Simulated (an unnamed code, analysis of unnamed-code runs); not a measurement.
# V_O (F centre) (+1) in a 72-atom cell of Li2O (Fm-3m), part 2 of 2

Wanted: the geometry of V_O (F centre) at charge +1 in Li2O (Fm-3m), and the states that it brings. We take a cell of 72 host atoms with 1 O taken out.

unnamed code; plane-wave PAW DFT, PBE; relaxation and single points of a defect supercell at fixed charge in a uniform background.

So far: Set-up; Relaxation, PBE.

## Step 3: Single point

Level of this step: plane-wave PAW DFT, PBE; single point of a charged defect supercell on the structure relaxed with PBE (unnamed code).

This run also reports how far each state near the gap is spread, and the spin density at the nuclei.

Input file qp1_M1.point/input.yaml:

```yaml
crystal:
  checkpoint: "../qp1_M1.relax_smeared.run"
  host: checkpoint
total_charge: 1
basis:
  ecutwfc: 420
  xc_grid: 2
hamiltonian:
  xc: pbe
kpoints:
  mp_grid: { grid: [1, 1, 1] }
magnetization:
  spin_polarized: true
  initial_magnetization: 1
  spin_locking: { lock_magnetization: hard }
scf:
  occupations: { method: fermi_dirac, width: 0.01 }
  max_iter: 80
output:
  forces: true
  eigenvalues: true
  charged_corrections:
    epsilon: 2.92
    static_epsilon: 7.83
    defect_position: [0.5, 0.5, 0.25]
  eigenstates: { localisation: true }
  populations: true
  efg: {}
  band_densities: [{ bands: [v1, v1] }, { bands: [c1, c1] }]
  write_density: true
  write_potential: true
  volumetric_format: npy
  elf: true
checkpoint:
  read: "../qp1_M1.relax_smeared.run"
  write: "../qp1_M1.point.run"
  compress: false
  write_wavefunctions: false
  write_every: 100000
```

Launch:

```
> dft run input.yaml --threads 4 --pin off --max-ram 7536MiB --backend cpu --events-out ev --progress --plain --runs-dir out
```

Numbers of over 12 decimals in the logs are rounded to 6 here.

The log of the run:

```text
[...]
crystal.checkpoint: the structure is that of <dir>, a `relax` run, at its step 5: its result, under pbe at a charge of 1 e; 71 atoms read, 0 with a starting moment; crystal.structure_sha256 for this input is
[...]
Crystal: 71 atoms, lattice volume = 593.873 Å³
Basis set: ecut = 420 eV, 11589 PW (Γ), exchange–correlation on 144×90×128 points (8 copies of the dense FFT grid, shifted against one another)
Bands: 212, of which v1, the nominal top of the filled ones, is band 141 counted from 1 (140 counted from 0)
Symmetry: 1 space group operations
[...]
k-points: 1
[...]
Stability of the state it starts from, as read at its close in the collinear treatment: not read negative (Ritz values of 1 − χ₀K, real part plus size of imaginary part, from 1.0 to 1.2, by its mixing steps under no symmetry); [...]
Starting moments: Σ|m| = 1 μB on 71 of 71 sites; this step starts from the density that it was given
[...]
SCF iter   1: F=—  HF=-22949.402122 eV  |F-HF|=—  |Δ(HF+E_count)|=         —  Δρ=1.49e-6 (↑1.47e-6 ↓1.49e-6)  dr2=4.04e-8  dr2_m=4.00e-12  M=1.000 μB ∫|m|=1.043 μB  β_m=0.30  ethr=4.54e-11  ⟨swp⟩=4.0  Hψ=980  notcnv=0
[...]
SCF iter   2: F=-22949.402122 eV  HF=-22949.402122 eV  |F-HF|=3.64e-10  |Δ(HF+E_count)|=   7.68e-9  Δρ=4.17e-7 (↑4.11e-7 ↓4.17e-7)  dr2=2.99e-9  dr2_m=1.98e-12  M=1.000 μB ∫|m|=1.043 μB  ethr=1.44e-11  ⟨swp⟩=6.0  Hψ=1466  notcnv=0
SCF 1 converged in 2 iterations: F = -22949.402122 eV  dr2 = 2.99e-9
[...]
SCF converged after 2 iterations
[...]
Magnetization: 1.0000 μB (141.0000 up, 140.0000 down)
Absolute magnetization: 1.0431 μB (∫|ρ↑−ρ↓|, with the PAW one-centre terms)
[...]
Per-site moments (μB) at R_I (Å): [(0.000367415, 0.821201), (0.000367382, 0.821070), (2.162935542333855e-5, 0.816016), [... 68 left out ...]
Free energy (F): -22949.402122 eV
[...]
Internal energy: -22949.402122 eV  (E = F + TS)
E sigma→0 (E₀):  -22949.402122 eV
Fermi energy:    5.118317 (↑ 6.107255, ↓ 4.342644) eV
[...]
--- Forces (eV/Å), atoms counted from 1 ---
  atom   1  Li    -0.00049054     0.00101751    -0.00173408
  atom   2  Li    -0.00267765    -0.00133355     0.00049608
  [... 2 atoms left out ...]
  atom   5  Li     0.00131372     0.00455359     0.00313050
  [... 1 atom left out ...]
  atom   7  Li     0.00017154     0.00321862    -0.00152133
  atom   8  Li     0.00362894    -0.00274862     0.00041772
  [... 1 atom left out ...]
  atom  10  Li    -0.00098257    -0.00336548     0.00160788
  [... 6 atoms left out ...]
  atom  17  Li     0.00066804     0.00149113    -0.00319744
  [... 1 atom left out ...]
  atom  19  Li    -0.00144867    -0.00051327     0.00228465
  atom  20  Li     0.00125211    -0.00039457     0.00217668
  [... 1 atom left out ...]
  atom  22  Li    -0.00364460    -0.00075475    -0.00465187
  [... 10 atoms left out ...]
  atom  33  O      0.00173305     0.00050642    -0.00260060
  [... 35 atoms left out ...]
  atom  69  O     -0.00117303     0.00019696     0.00027574
  [... 2 atoms left out ...]
  max |Σ_I F_I| component: 2.17e-6 eV/Å
--- PAW observables at the nuclei: V_zz in 10²¹ V/m², potentials from the cell's mean, atoms counted from 1 ---
  [... 8 lines on atoms farther from the defect left out ...]
  atom   5  Li V_zz =    +0.336665   η = 0.1696   by run symmetry: allowed
            electrostatic potential = -166.737332 V   contact ρ = 94.715839 e/Å³   contact ρ_s (e/Å³): all electrons +0.063277, valence +0.059694
  [... 2 lines on atoms farther from the defect left out ...]
  atom   7  Li V_zz =    +0.318334   η = 0.1221   by run symmetry: allowed
[...]
atom   8  Li V_zz =    +0.318484   η = 0.1201   by run symmetry: allowed
[...]
atom  10  Li V_zz =    +0.336010   η = 0.1681   by run symmetry: allowed
[...]
atom  17  Li V_zz =    +0.336132   η = 0.1716   by run symmetry: allowed
[...]
atom  19  Li V_zz =    +0.318453   η = 0.1256   by run symmetry: allowed
[...]
atom  20  Li V_zz =    +0.318249   η = 0.1262   by run symmetry: allowed
[...]
atom  22  Li V_zz =    +0.336762   η = 0.1733   by run symmetry: allowed
[...]
atom  33  O  V_zz =    -0.646874   η = 0.3342   by run symmetry: allowed
[...]
atom  69  O  V_zz =    -0.644782   η = 0.3226   by run symmetry: allowed
[...]
--- Charged-cell corrections in eV (Makov–Payne, q = +1.000 e, ε = 2.920 of the electrons, 7.830 with the ions) ---
[...]
E_corr1          = +0.790937  (monopole, q²α_M/2εL)
  F Makov-Payne    = n/a  (the rows are of the electrons' constant alone; dft place-levels tells what screens the charge)
[...]
--- Band table (eV) ---
[...]
--- Löwdin populations: 71 sites ---
  site symbol       q [e]    m [muB]
     0     Li      2.2671     0.0004
     1     Li      2.2671     0.0004
  [... 2 atoms left out ...]
     4     Li      2.3134     0.0720
  [... 1 atom left out ...]
     6     Li      2.3098     0.0695
     7     Li      2.3097     0.0694
  [... 1 atom left out ...]
     9     Li      2.3137     0.0723
  [... 6 atoms left out ...]
    16     Li      2.3135     0.0722
  [... 1 atom left out ...]
    18     Li      2.3097     0.0693
    19     Li      2.3097     0.0694
  [... 1 atom left out ...]
    21     Li      2.3133     0.0719
  [... 10 atoms left out ...]
    32      O      7.2960     0.0142
  [... 35 atoms left out ...]
    68      O      7.2959     0.0142
  [... 2 atoms left out ...]
  spilling = 0.014100 (of n_electrons = 281.000000)
--- Band densities, each state counted as filled ---
  window                                       electrons  max residual (eV)  cut levels
  bands: [v1, v1]                    1.000000 + 1.000000             3.3e-5           0
  bands: [c1, c1]                    1.000000 + 1.000000             1.3e-5           0
```

Elapsed: 15 s, on 4 threads of Intel Xeon Platinum 8488C (Sapphire Rapids), shared host; peak memory 1 GiB.

From eigenstates.tsv, first k-point; energies on the run's zero. The participation number counts the atoms that a state is spread over, of 71; bands count from 0.

| spin | band | energy (eV) | occupation | participation | largest share on | share |
| --- | --- | --- | --- | --- | --- | --- |
| down | 134 | 2.464 | 1.00 | 16.5 | O63 | 0.11 |
| down | 135 | 2.529 | 1.00 | 10.8 | O67 | 0.20 |
| down | 136 | 2.660 | 1.00 | 17.0 | O63 | 0.10 |
| down | 137 | 2.793 | 1.00 | 27.5 | O26 | 0.05 |
| down | 138 | 2.794 | 1.00 | 27.8 | O66 | 0.06 |
| down | 139 | 2.850 | 1.00 | 16.8 | O60 | 0.09 |
| down | 140 | 5.835 | 0.00 | 14.1 | Li7 | 0.10 |
| down | 141 | 7.843 | 0.00 | 61.8 | Li8 | 0.03 |
| down | 142 | 7.912 | 0.00 | 64.2 | Li6 | 0.02 |
| down | 143 | 7.913 | 0.00 | 63.9 | Li42 | 0.02 |
| down | 144 | 8.557 | 0.00 | 51.9 | Li36 | 0.03 |
| up | 135 | 2.524 | 1.00 | 10.6 | O67 | 0.21 |
| up | 136 | 2.655 | 1.00 | 16.7 | O63 | 0.10 |
| up | 137 | 2.786 | 1.00 | 27.3 | O25 | 0.05 |
| up | 138 | 2.788 | 1.00 | 27.7 | O66 | 0.06 |
| up | 139 | 2.849 | 1.00 | 16.6 | O60 | 0.09 |
| up | 140 | 4.402 | 1.00 | 13.5 | Li7 | 0.10 |
| up | 141 | 7.813 | 0.00 | 61.9 | Li8 | 0.03 |
| up | 142 | 7.864 | 0.00 | 64.2 | Li42 | 0.02 |
| up | 143 | 7.864 | 0.00 | 64.4 | Li6 | 0.02 |
| up | 144 | 8.259 | 0.00 | 25.6 | Li22 | 0.06 |
| up | 145 | 8.474 | 0.00 | 52.8 | Li36 | 0.03 |

Under PBE at the zone centre alone, the highest filled state is spin up, spread over 13 of 71 atoms, and the lowest empty one, 1.43 eV above it, is spin down, spread over 14 of 71 atoms.

Löwdin populations of the atoms near the centre, and their excess over far atoms of the same element, which can also hold differences between inequivalent host sites (the log counts sites from 0):

```
atom  distance from the centre (Å)  electrons  excess
 Li8                          2.18      2.310   0.042
Li20                          2.18      2.310   0.042
Li10                          2.19      2.314   0.046
 Li7                          2.19      2.310   0.042
Li22                          2.19      2.313   0.045
Li17                          2.19      2.314   0.045
Li19                          2.19      2.310   0.042
 Li5                          2.19      2.313   0.045
```

The atoms' spheres hold 0.18 of the 1 μB, none over 0.02 μB.

Contact couplings A = (2/3) μ0 ge μB gN μN ρs / (2S h), for each element's most abundant magnetic isotope:

```
atom  isotope  distance from the centre (Å)  contact spin density (e/Å³)  A (MHz)
 Li7      7Li                          2.19                       0.0979     25.2
Li20      7Li                          2.18                       0.0979     25.2
 Li8      7Li                          2.18                       0.0978     25.2
Li19      7Li                          2.19                       0.0978     25.2
Li10      7Li                          2.19                       0.0637     16.4
Li17      7Li                          2.19                       0.0636     16.4
 Li5      7Li                          2.19                       0.0633     16.3
Li22      7Li                          2.19                       0.0632     16.3
 O31      17O                          3.27                        0.139    -12.5
 O30      17O                          3.26                       0.0598     -5.4
```

Spin density in the bc plane at fractional x = 0.500, through the centre, with atoms of Li and O within 0.45 Å of it.

Ten even steps from '_' (-0.020 e/Å³) to '@' (0.066 e/Å³), each cell a mean:
```
::::::::::::::::::::::::::::::::::::
::::::::::::::::::::::::::::::::::::
::::::::::::::::::::::::::::::::::::
::::::::::::::::::::::::::::::::::::
::::::::::::::::::::::::::::::::::::
::::::::::::::::::::::::::::::::::::
::::::::::::::::::::::::::::::::::::
::::::::::::::::::::::::::::::::::::
::::::::::::::::::::::::::::::::::::
::::::::::::::::::::::::::::::::::::
::::::::::::::::::::::::::::::::::::
::::::::::::::::::::::::::::::::::::
::::::::::::::::----::::::::::::::::
::::::--::::----======--::::--::::::
::::::------==++++**++==--::--::::::
::::::::--==++########**++--::::::::
::..::::--++##%%@@@@%%%%**==--::::..
____::--==**##@@@@@@@@%%##++--::..__
....::--==++##%%@@@@@@%%**++--::....
::::::::--++**##%%%%%%##++==::::::::
::::::::::--++********++==--::::::::
::::::----::--====++====--::--::::::
::::::::::::::--------::::::::::::::
::::::::::::::::::::::::::::::::::::
```
Columns run along b (6.5 Å), rows up along c (9.3 Å). Atoms in or near the plane, at fractional coordinates: Li at (0.23, 0.39), Li at (0.77, 0.39), Li at (0.23, 0.11), Li at (0.77, 0.11), O at (0.00, 0.25), Li at (0.25, 0.87), Li at (0.75, 0.87), Li at (0.25, 0.63), Li at (0.75, 0.63), O at (0.00, 0.75), O at (0.50, 0.75).

Valence density in the bc plane at fractional x = 0.500, through the centre, with atoms of Li and O within 0.45 Å of it. It is the smooth field of the valence electrons, not physical close to the nuclei.

Ten even steps from '0' (0.0 e/Å³) to '9' (7.3 e/Å³), each cell a mean:
```
000000000000000000
000010000000010000
000286000000295000
000164000000163000
420000013420000013
941000027941000027
730000015730000015
210021001210021001
000296000000295000
000143000000143000
000000000000000000
000000000000000000
000000000000000000
000241000000023000
000593000000069200
000131000000023000
420000000000000013
941000000000000027
730000000000000015
210000000000000001
000472000000057100
000482000000057100
000000000000000000
000000000000000000
```
Columns run along b (6.5 Å), rows up along c (9.3 Å). Atoms in or near the plane, at fractional coordinates: Li at (0.23, 0.39), Li at (0.77, 0.39), Li at (0.23, 0.11), Li at (0.77, 0.11), O at (0.00, 0.25), Li at (0.25, 0.87), Li at (0.75, 0.87), Li at (0.25, 0.63), Li at (0.75, 0.63), O at (0.00, 0.75), O at (0.50, 0.75).

ELF in the bc plane at fractional x = 0.500, through the centre, with atoms of Li and O within 0.45 Å of it. It is the smooth field of the valence electrons, not physical close to the nuclei.

Ten even steps from '0' (0.19 × 1e-1) to '9' (9.85 × 1e-1), each cell a mean:
```
000000000000000000
000032000000032000
420499113420598113
762286047762286147
786110378786110378
377301685477301686
687200587677200587
874143168874153168
641498025640498125
210276001210375002
000000000000000000
000000000000000000
000000000000000000
100462001110056200
421797014530299403
761363058972055137
785100389997100378
477412799999512686
677301699998301587
873120179984011168
640696037751288215
200796002320189301
000120000000012000
000000000000000000
```
Columns run along b (6.5 Å), rows up along c (9.3 Å). Atoms in or near the plane, at fractional coordinates: Li at (0.23, 0.39), Li at (0.77, 0.39), Li at (0.23, 0.11), Li at (0.77, 0.11), O at (0.00, 0.25), Li at (0.25, 0.87), Li at (0.75, 0.87), Li at (0.25, 0.63), Li at (0.75, 0.63), O at (0.00, 0.75), O at (0.50, 0.75).

From the caveats of place-levels on the PBE run of this state at the zone centre alone, each cut to its opening words:

- charge +1 (1 μB): its only k-point is the zone centre, where a defect's energies can be off by tenths of an eV or more

## Step 4: Summary of results

```
charge                                                                 : +1
total moment                                                           : 1.00 μB, locked in the input
energy gained in the first finished relaxation of this state as set up : 1.58 eV, from the randomly displaced start
largest displacement from the ideal sites                              : 0.19 Å
atoms nearest to the centre                                            : Li 2.18, Li 2.18, Li 2.19, Li 2.19, Li 2.19, Li 2.19, Li 2.19, Li 2.19 Å
highest filled state at the first k-point                              : spin up, spread over 13 of 71 atoms
lowest empty state at the first k-point                                : 1.43 eV above it, spin down, spread over 14 of 71 atoms
largest contact hyperfine coupling                                     : 25 MHz (7Li, Li7)
```

What this shows: At charge +1 the cell relaxes by 1.58 eV from its start (a figure that depends in part on that start) in its first finished relaxation; after the last one (PBE) atoms stand up to 0.19 Å from the ideal sites; at the first k-point the highest filled state is spread over 13 of 71 atoms and the lowest empty one lies 1.43 eV above it. place-levels (PBE) holds charge +1 at 1 μB. The energy fell by 1.577 eV from the randomly displaced start; against the sites as typed, Li5 ends farthest off, by 0.19 Å, once the mean shift is taken out. Against a neutral run at the same places, place-levels reads the difference in charge as narrow (1.00 Å where it is widest against the cell, wide from 1.07 Å); the carrier so read can be that of either run. What this leaves open: sampling at the zone centre alone can move energies of charged and open-shell states by tenths of an eV or more in cells of this size; the images are only 6.5 Å apart; PBE makes the gap too small and tends to spread out bound carriers.

[Logs are printed without paths, hosts, clocks, repeated set-up lines and the standing remarks that a program may print on its own settings, such as how far it seeks lower states.]

[Hosts, paths, dates, database ids (printed as entryN), source tags and the programs' standing remarks are cut or masked in the printed files.]

[A defect's name tells the site on which it was built; relaxed atoms can leave that site.]

[For some hosts the program warned that the k-mesh of the response run may be too coarse for force constants and the static dielectric constant; such warnings are not shown here.]
